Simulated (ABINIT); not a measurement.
# CsSnBr3 (Pm-3m): G0W0 in ABINIT against the screening cutoff in the self-energy, part 2 of 2

How does the gap of CsSnBr3 (Pm-3m) converge in the screening cutoff in the self-energy?

ABINIT 10.8.3; PBE and many-body steps on it, plane waves. Known limits of the many-body steps: not at the basis limit; exchange with frozen shells missing; screening runs away on this mesh; no spin-orbit coupling; coarse k mesh.

So far. Step 5 (2.8 Ha): The gap on the mesh goes from 0.50 eV to 1.02 eV, a correction of +0.52 eV. Step 6 (4 Ha): Against the run before, the gap moves by +0.064 eV.

**7. 6 Ha**

Level of this step: G0W0 on PBE, plane waves, norm-conserving pseudopotentials (ABINIT).

Input file run.abi:

```
acell 3*1.0 Angstrom
rprim 
  5.839005610000 0.000000000000 0.000000000000
  0.000000000000 5.839005610000 0.000000000000
  0.000000000000 0.000000000000 5.839005610000
ntypat 3
znucl 55 50 35
natom 5
typat 1 2 3 3 3
xred 
  0.000000000000 0.000000000000 0.000000000000
  0.500000000000 0.500000000000 0.500000000000
  0.500000000000 0.000000000000 0.500000000000
  0.500000000000 0.500000000000 0.000000000000
  0.000000000000 0.500000000000 0.500000000000
pp_dirpath "pseudos"
pseudos "Cs.upf, Sn.upf, Br.upf"
ecut 32
ngkpt 2 2 2
nshiftk 1
shiftk 0 0 0
kptopt 1
chksymbreak 0
istwfk *1
occopt 1
irdwfk 1
optdriver 4
nband 616
gwcalctyp 0
ecutsigx 32
symsigma 1
nkptgw 2
kptgw 
  0.5000000000 0.5000000000 0.5000000000
  0.0000000000 0.0000000000 0.0000000000
bdgw 
  19 25
  20 25
ecuteps 6
irdscr 1
ppmodel 1
indata_prefix "in"
outdata_prefix "out"
tmpdata_prefix "tmp"
```

Started as:

```
$ OMP_NUM_THREADS=1 mpirun -n 8 abinit run.abi > log
```

What it wrote:

```text
.Version 10.8.3 of ABINIT. v10.8.2 released Aug 2026.

 Symmetries : space group Pm -3 m (#221); Bravais cP (primitive cubic)
[... echo of the input left out ...]
== DATASET  1 ==================================================================
-   mpi_nproc: 8, omp_nthreads: 1 (-1 if OMP is not activated)

--- !DatasetInfo
iteration_state: {dtset: 1, }
dimensions: {natom: 5, nkpt: 4, mband: 616, nsppol: 1, nspinor: 1, nspden: 1, mpw: 11656, }
cutoff_energies: {ecut:  32.0, pawecutdg:  -1.0, }
[...]
Band     E0 <VxcDFT>   SigX SigC(E0)      Z dSigC/dE  Sig(E)    E-E0       E
[...]
24   6.058  -6.382  -2.748  -3.517   0.824  -0.214  -6.286   0.096   6.154
       25   6.058  -6.382  -2.748  -3.517   0.824  -0.214  -6.286   0.096   6.154

== END DATASET(S) ==============================================================
================================================================================

 -outvars: echo values of variables after computation  --------
           etotal      0.0000000000E+00
            nband         616
             nkpt           4
          spgroup         221
 [... the other variables as echoed above ...]

 Calculation completed.
```

Elapsed: 2.8 min, on 8 MPI ranks of Intel Xeon Platinum 8488C (Sapphire Rapids), shared host; peak memory 7.2 GiB.

Numbers from this step:

* G0W0 gap on the points computed: 1.149 eV
* starting gap on the mesh: 0.5042 eV
* k of the valence top: 0.5, 0.5, 0.5
* k of the conduction bottom: 0.5, 0.5, 0.5
* least direct G0W0 gap on the computed points: 1.149 eV

Against the run before, the gap moves by +0.064 eV.

**8. 8 Ha**

run.abi, as its differences from that of step 7:

```diff
@@ -38,3 +38,3 @@
   20 25
-ecuteps 6
+ecuteps 8
 irdscr 1
```

What it wrote:

```text
.Version 10.8.3 of ABINIT. v10.8.2 released Aug 2026.

 Symmetries : space group Pm -3 m (#221); Bravais cP (primitive cubic)
[... echo of the input left out ...]
== DATASET  1 ==================================================================
-   mpi_nproc: 8, omp_nthreads: 1 (-1 if OMP is not activated)

--- !DatasetInfo
iteration_state: {dtset: 1, }
dimensions: {natom: 5, nkpt: 4, mband: 616, nsppol: 1, nspinor: 1, nspden: 1, mpw: 11656, }
cutoff_energies: {ecut:  32.0, pawecutdg:  -1.0, }
[...]
Band     E0 <VxcDFT>   SigX SigC(E0)      Z dSigC/dE  Sig(E)    E-E0       E
[...]
24   6.058  -6.382  -2.748  -3.520   0.824  -0.214  -6.288   0.094   6.152
       25   6.058  -6.382  -2.748  -3.520   0.824  -0.214  -6.288   0.094   6.152

== END DATASET(S) ==============================================================
================================================================================

 -outvars: echo values of variables after computation  --------
           etotal      0.0000000000E+00
            nband         616
             nkpt           4
          spgroup         221
 [... the other variables as echoed above ...]

 Calculation completed.
```

Wall time 5.9 min (8 MPI ranks); peak memory 9.8 GiB; 47 min of CPU time.

Numbers from this step:

```yaml
g0w0_gap_on_the_points_computed: 1.169 eV
starting_gap_on_the_mesh: 0.5042 eV
k_of_the_valence_top: 0.5, 0.5, 0.5
k_of_the_conduction_bottom: 0.5, 0.5, 0.5
least_direct_g0w0_gap_on_the_computed_points: 1.169 eV
```

Against the run before, the gap moves by +0.020 eV.

**9. Side by side**

Times are wall times on 8 MPI ranks of Intel Xeon Platinum 8488C (Sapphire Rapids), shared host, good to a factor of about two. A run's time includes the screening step that it read.

| run | mesh | bands | screening cutoff (eV) | DFT gap (eV) | gap on the mesh (eV) | direct (eV) | ε∞ used | time |
| --- | --- | --- | --- | --- | --- | --- | --- | --- |
| 0.8 Ha | 2×2×2 | 616 | 21.8 | 0.504 | 0.696 | 0.696 | 109.98 | 6.8 min |
| 1.6 Ha | 2×2×2 | 616 | 43.5 | 0.504 | 0.811 | 0.811 | 109.98 | 6.8 min |
| 2.8 Ha | 2×2×2 | 616 | 76.2 | 0.504 | 1.021 | 1.021 | 109.98 | 7.1 min |
| 4 Ha | 2×2×2 | 616 | 108.8 | 0.504 | 1.085 | 1.085 | 109.98 | 7.4 min |
| 6 Ha | 2×2×2 | 616 | 163.3 | 0.504 | 1.149 | 1.149 | 109.98 | 9.3 min |
| 8 Ha | 2×2×2 | 616 | 217.7 | 0.504 | 1.169 | 1.169 | 109.98 | 12 min |

**10. Summary of results**

| Quantity | Value |
| --- | --- |
| 0.8 Ha | 0.696 eV |
| 1.6 Ha | 0.811 eV |
| 2.8 Ha | 1.021 eV |
| 4 Ha | 1.085 eV |
| 6 Ha | 1.149 eV |
| 8 Ha | 1.169 eV |
| known limits | not at the basis limit; exchange with frozen shells missing; screening runs away on this mesh; no spin-orbit coupling; coarse k mesh |

The setting moved: screening cutoff in the self-energy. From 0.8 Ha to 8 Ha the gap moves by +0.47 eV. The last step still moves it by +0.020 eV. Bands and screening cutoff are coupled, so a series along one setting does not show full convergence. Bands and cutoff are finite, so the gap is not at the basis limit. The miss can reach some tenths of an eV and take either sign; the mesh is an error of its own. In the G0W0 runs levels were corrected at 2 k points alone, so a gap called «on the mesh» is the least over those, and an edge elsewhere would be missed. The 2×2×2 mesh is coarse for this cell, which bears on the long-range parts of exchange and screening. This is the ideal cubic cell; many perovskites, halides above all, are cubic only on average, and local tilts or off-centring can widen the gap. The norm-conserving file of at least one element keeps a d shell over frozen s and p shells of the same row. Exchange with those shells is missing from the self-energy, an error of 0.3 to 0.9 eV in cases checked, whose sign depends on which edge lies on those atoms. For the PBE start: On this mesh the RPA ε∞ passes 90, more than nearly any semiconductor shows; a coarse mesh does this where one point with a narrow direct gap carries much weight. The screening is then too strong, and the G0W0 gap should not be taken as the material's. The many-body steps are scalar-relativistic: spin-orbit coupling is not in them.

[Paths, hosts, dates, memory and timing lines, banners, echoed tables and standing remarks are left out of the program output.]

[Logs are printed without paths, hosts, clocks, repeated set-up lines and the standing remarks that a program may print on its own settings, such as how far it seeks lower states.]

[Runs of the session that timed out or met a known fault of the program may be left out.]

[Hosts, paths, dates, database ids (printed as entryN), source tags and the programs' standing remarks are cut or masked in the printed files.]

[G0W0 gaps are taken among the corrected bands and points alone; a level outside them can change the order at an edge.]

[Where the unnamed code stands beside ABINIT at settings called matched, ABINIT's density can come from a denser mesh and the files from another edition; pairs whose starting gaps differed by over 0.03 eV were left out, so agreement reads better than it is.]
